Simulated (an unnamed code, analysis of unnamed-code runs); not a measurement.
# Migration in BPO4 (I-4): V_O hop (2.4 Å), charge 0, part 3 of 3

Wanted: path and barrier of a jump of O in BPO4 (I-4) at charge 0. The case: V_O hop (2.4 Å), in a cell of 48 host atoms with 1 O taken out.

unnamed code; plane-wave PAW DFT, PBEsol; nudged elastic band between two relaxed defect structures.

So far: The starting structure; Relaxation of the start point, charge 0; Relaxation of the end point, charge 0; Nudged elastic band, charge 0.

## (4) Nudged elastic band, charge 0 (continued)

The path, image by image:

```csv
image,path (Å),energy (eV),"O29: x, y, z (Å)"
0,0.000,0.0000,"-0.203, 0.998, 5.401"
1,0.534,0.0778,"0.085, 0.970, 5.259"
2,1.069,1.0261,"0.455, 1.027, 5.067"
3,1.603,2.8238,"0.715, 1.227, 4.733"
4,2.157,0.8702,"0.960, 1.482, 4.366"
5,2.712,0.0900,"1.013, 1.613, 4.147"
6,3.266,0.0000,"1.013, 1.631, 4.059"
```

Numbers from this step:

- free energy: -24555.5099 eV
- barrier forward: 2.824 eV
- barrier backward: 2.824 eV
- end less start: -2.29e-5 eV
- hop length: 1.919 Å

Track of the atom that was set to move:

```csv
image,x (Å),y (Å),z (Å),nearest neighbour,distance (Å)
0,-0.203,0.998,5.401,B,1.453
1,0.085,0.97,5.259,B,1.438
2,0.455,1.027,5.067,B,1.415
3,0.715,1.227,4.733,B,1.362
4,0.96,1.482,4.366,B,1.401
5,1.013,1.613,4.147,B,1.432
6,1.013,1.631,4.059,B,1.447
```

The band met its tolerance of 0.05 eV/Å after 12 iterations, with image 3 on top (the start counts as 0). O29, which moves farthest between the ends, has 1 B at 1.45 Å and 1 P at 1.55 Å nearest at the start and 1 B at 1.36 Å at the top.

## (5) Single point at the start point, HSE06

A whole band with exact exchange would cost too much, so three single points on the path found stand in. The start is shown; top and end are run alike.

This step: plane-wave PAW DFT, HSE06; single point of a defect supercell on a structure of the PBEsol path.

Input file q0.start.hse06/input.yaml:

```yaml
crystal:
  lattice:
    - [-4.37728491, 4.37728491, 6.66684129]
    - [4.37728491, -4.37728491, 6.66684129]
    - [4.37728491, 4.37728491, -6.66684129]
  atoms:
    - { symbol: B, position: [0.13847934, 0.3740349, 0.23747433] }
    - { symbol: P, position: [0.00409518, 0.00075147, -0.00011884] }
[... 6 atom lines left out ...]
    - { symbol: O, position: [0.31072584, 0.00881046, 0.94341694] }
    - { symbol: O, position: [0.49381731, 0.41816933, 0.81740289] }
[... 4 atom lines left out ...]
    - { symbol: O, position: [0.32438676, 0.49254075, 0.38939427] }
[... 5 atom lines left out ...]
    - { symbol: O, position: [0.2916612, 0.51642899, 0.93382493] }
[... 2 atom lines left out ...]
    - { symbol: B, position: [0.6283571, 0.383505, 0.28098904] }
    - { symbol: P, position: [0.50466594, 0.00211298, 0.00774159] }
    - { symbol: O, position: [0.63221413, 0.19793475, 0.21286128] }
[... 2 atom lines left out ...]
    - { symbol: O, position: [0.51902969, 0.38187425, 0.09077325] }
[... 7 atom lines left out ...]
    - { symbol: P, position: [0.4860903, 0.50207322, 0.0106588] }
    - { symbol: O, position: [0.62586945, 0.69234292, 0.20325182] }
    - { symbol: O, position: [0.81117386, 0.50753001, 0.42849049] }
[... 3 atom lines left out ...]
    - { symbol: P, position: [0.52677672, 0.48531018, 0.48376686] }
[... 3 atom lines left out ...]
    - { symbol: O, position: [0.56501597, 0.86324297, 0.55988386] }
basis:
  ecutwfc: 420
  xc_grid: 2
hamiltonian:
  xc: hse06
kpoints:
  mp_grid: { grid: [1, 1, 1] }
scf:
  occupations: { method: fixed }
  max_iter: 80
output:
  forces: true
  eigenvalues: true
checkpoint:
  write: "../q0.start.hse06.run"
  compress: false
  write_wavefunctions: false
  write_every: 100000
```

On the command line:

```bash
dft run input.yaml --threads 4 --pin off --max-ram 7536MiB --backend cpu --events-out ev --progress --plain --runs-dir out
```

Numbers of over 12 decimals in the logs are rounded to 6 here.

The program printed:

```text
[...]
exact exchange: scf.exx.singularity resolves to wigner_seitz, which cuts the screened interaction at the faces of the exchange supercell's Wigner-Seitz cell, so that each pair interacts once, at the shortest of its separations (the periodic images that this [...]
[...]
davidson cushion auto → on  (no smearing: the cushion is to keep the highest requested band from converging to the state above it; pin scf.eigensolver.cushion to override)
Crystal: 47 atoms, lattice volume = 510.963 Å³
Basis set: ecut = 420 eV, 9987 PW (Γ), exchange–correlation on 128×128×128 points (8 copies of the dense FFT grid, shifted against one another)
Bands: 172, of which v1, the nominal top of the filled ones, is band 125 counted from 1 (124 counted from 0)
Symmetry: 1 space group operations
[...]
k-points: 1
[...]
SCF iter   1: F=—  HF=-24911.803694 eV  |F-HF|=—  |Δ(HF+E_count)|=         —  Δρ=2.86e-3  dr2=9.12e-2  ethr=1.77e-3  ⟨swp⟩=10.0  Hψ=923  notcnv=0
[...]
Free energy (F): -24913.502772 eV
[...]
Internal energy: -24913.502772 eV  (E = F + TS)
E sigma→0 (E₀):  -24913.502772 eV
Fermi energy:    2.277634 eV
[...]
--- Forces (eV/Å), atoms counted from 1 ---
  atom   1  B     -0.02520089     0.02074501     0.01301492
  atom   2  P     -0.00184844     0.00887092    -0.00344003
  [... 6 atoms left out ...]
  atom   9  O     -0.31497055     0.26063572     0.16307967
  [... 11 atoms left out ...]
  atom  21  O     -0.31241856     0.28752233     0.11267665
  [... 2 atoms left out ...]
  atom  24  B     -0.09074650     0.01664979     0.08241421
  atom  25  P     -0.02670581    -0.01206262    -0.03061387
  atom  26  O     -0.24492551    -0.29409763    -0.14192826
  [... 2 atoms left out ...]
  atom  29  O      0.16032237    -0.15537889     0.30097717
  [... 7 atoms left out ...]
  atom  37  P      0.01107547    -0.02665819    -0.00483640
  atom  38  O     -0.24629394    -0.32008868    -0.19362939
  atom  39  O     -0.26791416     0.29619276     0.13071944
  [... 3 atoms left out ...]
  atom  43  P      0.39781740     0.04805598    -0.33015856
  [... 4 atoms left out ...]
  max |Σ_I F_I| component: 2.30e-5 eV/Å
--- Band table (eV) ---
[...]
```

The job ended after 25 s (4 threads of Arm Neoverse V2, shared host; peak memory 1 GiB; 87 s of CPU time).

This step gave:

* free energy: -24913.5028 eV

## (6) Barrier from single points, HSE06

Analysis of the runs above: barrier from HSE06 single points on the PBEsol path.

It gives:

| Item | Value |
| --- | --- |
| barrier forward | 3.443 eV |
| barrier backward | 3.442 eV |
| end less start | 9.12e-4 eV |

This gives 3.443 eV against the band's 2.824 eV.

## (7) What came out

```yaml
barrier_forward: 2.82 eV
barrier_backward: 2.82 eV
end_less_start: 0.00 eV
hop_length: 1.92 Å
band_iterations_as_the_log_counts_them: 12
barrier_from_single_points_hse06: 3.44 eV
```

The top of the band lies 2.82 eV above the start and 2.82 eV above the end. With an assumed prefactor of 1e13 per second it gives one hop a second along this one path at about 1090 K; whether such hops link up through the crystal wasn't checked. At the top O29 stands 1.36 Å from its nearest B, 0.09 Å closer than at the start. Across functionals on this path (PBEsol 2.824 and HSE06 3.443 eV) the forward values spread by 0.619 eV. The order of the top as a saddle was not checked for all atoms, so a bent path could be lower. Keep in mind: sampling at the zone centre alone can move energies of charged and open-shell states by tenths of an eV or more in cells of this size; periodic copies of the defect are only 8.8 Å apart.

[Logs are printed without paths, hosts, clocks, repeated set-up lines and the standing remarks that a program may print on its own settings, such as how far it seeks lower states.]

[Hosts, paths, dates, database ids (printed as entryN), source tags and the programs' standing remarks are cut or masked in the printed files.]
